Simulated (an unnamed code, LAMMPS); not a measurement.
# Glassy 72SiO2-17Al2O3-6BaO-6ZnO (mol %) (116 atoms) under strain: runs compared

Aim: relax glassy 72SiO2-17Al2O3-6BaO-6ZnO (mol %) (116 atoms), then change its volume and shape to read moduli from the stress.

Computed with the unnamed code: Kohn-Sham DFT, revPBE, PAW (set soft_2), plane waves.

## Step 1: The cell as built

The cell holds 116 atoms: 26 Si, 12 Al, 2 Ba, 2 Zn and 74 O. Its edges and angles: a = 11.087 Å, b = 11.087 Å, c = 11.087 Å, α = 90.0°, β = 90.0°, γ = 90.0°. 116 atoms (26 Si, 12 Al, 2 Ba, 2 Zn, 74 O) placed at random at 3.22 g/cm³, melted at 4000 K for 10 ps at fixed volume with the Morse and Coulomb pair potential with partial charges (Pedone, Malavasi, Menziani, Cormack and Segre, J. Phys. Chem. B 110, 11780 (2006)). Quenched from 4000 K to 300 K at 50 K/ps and fixed volume, held 5 ps.

Limits known from the start: The quench rate of 50 K/ps is many orders above laboratory rates, so the cell is likely richer in defects and strain than a real sample. The starting topology of bonds comes from the classical model, and needn't be the one that DFT or experiment would give. The Brillouin zone is sampled at Γ only. The levels lack spin–orbit coupling, which is large for the heavy elements here.

## Step 2: The reference run

The reference is a single point at the end of the relaxation.

Every strained cell starts from the geometry of this run, and its atoms are relaxed with the cell held.

Its input, with most atom lines left out:

```yaml
crystal:
  lattice:
    - [11.50926, -0.13371, -0.18328]
    - [-0.13371, 11.7113, 0.29939]
    - [-0.18328, 0.29939, 11.3178]
  atoms:
    - { symbol: Si, position: [0.38894, 0.91051, 0.76043] }
    - { symbol: Si, position: [0.37411, 0.51804, 0.98799] }
    - { symbol: Si, position: [0.72237, 0.93495, 0.65331] }
    - { symbol: Si, position: [0.27242, 0.75761, 0.05741] }
    - { symbol: Si, position: [0.95624, 0.47343, 0.92275] }
    - { symbol: Si, position: [0.95888, 0.50638, 0.47417] }
    - { symbol: Si, position: [0.99202, 0.90441, 0.43216] }
    [... atom lines 8 to 116 left out ...]
kpoints:
  mp_grid: { grid: [1, 1, 1] }
hamiltonian:
  xc: revpbe
scf:
  occupations: { method: fixed }
output:
  forces: true
  stress: true
  populations: true
  dos:
    method: { smearing: { sigma: 0.08 } }
    de: 0.1
    projected: { site_lists: { Al: [Al], Ba: [Ba], O: [O], Si: [Si], Zn: [Zn] } }
  eigenvalues: true
  write_density: true
  write_potential: true
  volumetric_format: npy
  elf: true
```

* free energy per atom: -722.7140 eV/atom
* r.m.s. force component: 0.00648 eV/Å
* pressure: -0.008675 GPa

Filled and empty levels are parted by 3.51 eV (at Γ alone); a semilocal functional tends to put such gaps too low. In a disordered cell it changes from sample to sample, and tail or defect levels can set it.

## Step 3: The runs

Each row is one run, on 4 threads of Intel Xeon Platinum 8375C at 2.90GHz (Ice Lake), shared host. The free energy is the program's total, comparable only between runs with the same functional, potentials and atoms.

| run | atoms | outcome | ionic steps, all passes | free energy (eV) | time | host memory (GiB) |
| --- | --- | --- | --- | --- | --- | --- |
| Single point at the start | 116 | converged | - | -83821.130 | 9.7 s | 1.9 |
| Cell and atoms relaxed | 116 | converged | 46 | -83834.828 | 7.2 min | 2.1 |
| Single point at the relaxed geometry | 116 | converged | - | -83834.828 | 20 s | 2.3 |
| Volume -3 % | 116 | converged | 9 | -83834.516 | 2.1 min | 2.3 |
| Volume +3 % | 116 | converged | 18 | -83834.902 | 4.5 min | 2.4 |
| Volume -6 % | 116 | converged | 14 | -83833.602 | 3.4 min | 2.2 |
| Volume +6 % | 116 | converged | 29 | -83834.400 | 8.7 min | 2.4 |
| Volume -10 % | 116 | converged | 20 | -83831.633 | 4 min | 2.2 |
| Stretched by 1 % along x | 116 | converged | 7 | -83834.760 | 84 s | 2.3 |
| Compressed by 1 % along x | 116 | converged | 6 | -83834.752 | 78 s | 2.3 |
| Sheared by 2 % in xy | 116 | converged | 5 | -83834.736 | 61 s | 2.3 |

In some runs the program notes that the SCF threshold is loose for the stress.

## Step 4: Pressure against volume

Atoms are relaxed at each volume, in the scaled cell.

| volume change (%) | volume (Å³/atom) | energy change (meV/atom) | pressure (GPa) | largest move on relaxing (Å) | bonds | gap (eV) |
| --- | --- | --- | --- | --- | --- | --- |
| -10 | 11.823 | 27.54 | 7.48 | 1.06 | 179 | 3.90 |
| -6 | 12.349 | 10.57 | 4.11 | 0.46 | 174 | 3.68 |
| -3 | 12.743 | 2.69 | 2.09 | 0.22 | 174 | 3.59 |
| +0 | 13.137 | 0.00 | -0.01 | - | 174 | 3.51 |
| +3 | 13.531 | -0.64 | -1.30 | 1.11 | 174 | 3.86 |
| +6 | 13.925 | 3.69 | -2.82 | 1.24 | 173 | 3.82 |

## Step 5: Uniaxial strain and shear

Stress (GPa, compression positive) less that of the relaxed cell, atoms relaxed:

| strain | xx | yy | zz | xy | energy change (meV/atom) |
| --- | --- | --- | --- | --- | --- |
| stretched by 1 % along x | -1.423 | -0.323 | -0.420 | 0.023 | 0.59 |
| compressed by 1 % along x | 1.466 | 0.412 | 0.538 | -0.050 | 0.65 |
| sheared by 2 % in xy | 0.075 | -0.047 | 0.056 | -0.921 | 0.79 |

## Step 6: What came out

The bulk modulus, from the slope of pressure against ln V over the three points nearest the relaxed volume, is 56.6 GPa; between neighbouring points the slope runs 78, 64, 69, 44 and 53 GPa from the smallest volume up, without a steady fall, so no pressure derivative is given. The count of bonds runs from 173 to 179 over the series, so at some points contacts cross the cutoffs. At -10 %, +3 % and +6 % some atom moved by over 0.5 Å on relaxing, so those points may sit in another local minimum. At +3 % the energy lies below that of a less strained cell, so the structure found a lower minimum there. The curvature of the energy over the same three points gives 27.8 GPa instead, so stress and energy disagree and the modulus is uncertain by that much. The gap goes from 3.90 eV at the smallest volume to 3.82 eV at the largest, not monotonically (lowest 3.51, highest 3.90 eV), on the run's k-points. In the Cartesian axes of the cell, finite differences give C11 = 144, C12 = 36.8, C13 = 47.9 and C66 = 46.0 GPa (the shear of 2 % is the engineering strain, εxy = 0.01). The mean of C11, C12 and C13, which equals the bulk modulus in a cubic or isotropic solid, is 76.4 GPa: it lies 35 % over the bulk modulus from the volumes. For an isotropic solid C66 would equal (C11 − C12)/2 = 53.8 GPa; so small a sample needn't be isotropic, and C66 rests on one shear. With the bulk modulus and C66 as K and G, Young's modulus would be about 109 GPa and Poisson's ratio 0.18.

**Limits.** Strains are finite and relaxations stop at the force tolerance of the input, which can leave moduli too stiff; they are those of a static cell at zero temperature. Volumes are changed with the cell's shape held, so in an anisotropic solid the modulus lies over the one under free hydrostatic load. The program notes that the SCF threshold of the relaxations is loose for the stress.

The DFT runs together took 34 min of wall time.

[Logs are printed without paths, hosts, clocks, repeated set-up lines and the standing remarks that a program may print on its own settings, such as how far it seeks lower states.]

[Hosts, paths, dates, database ids (printed as entryN), source tags and the programs' standing remarks are cut or masked in the printed files.]
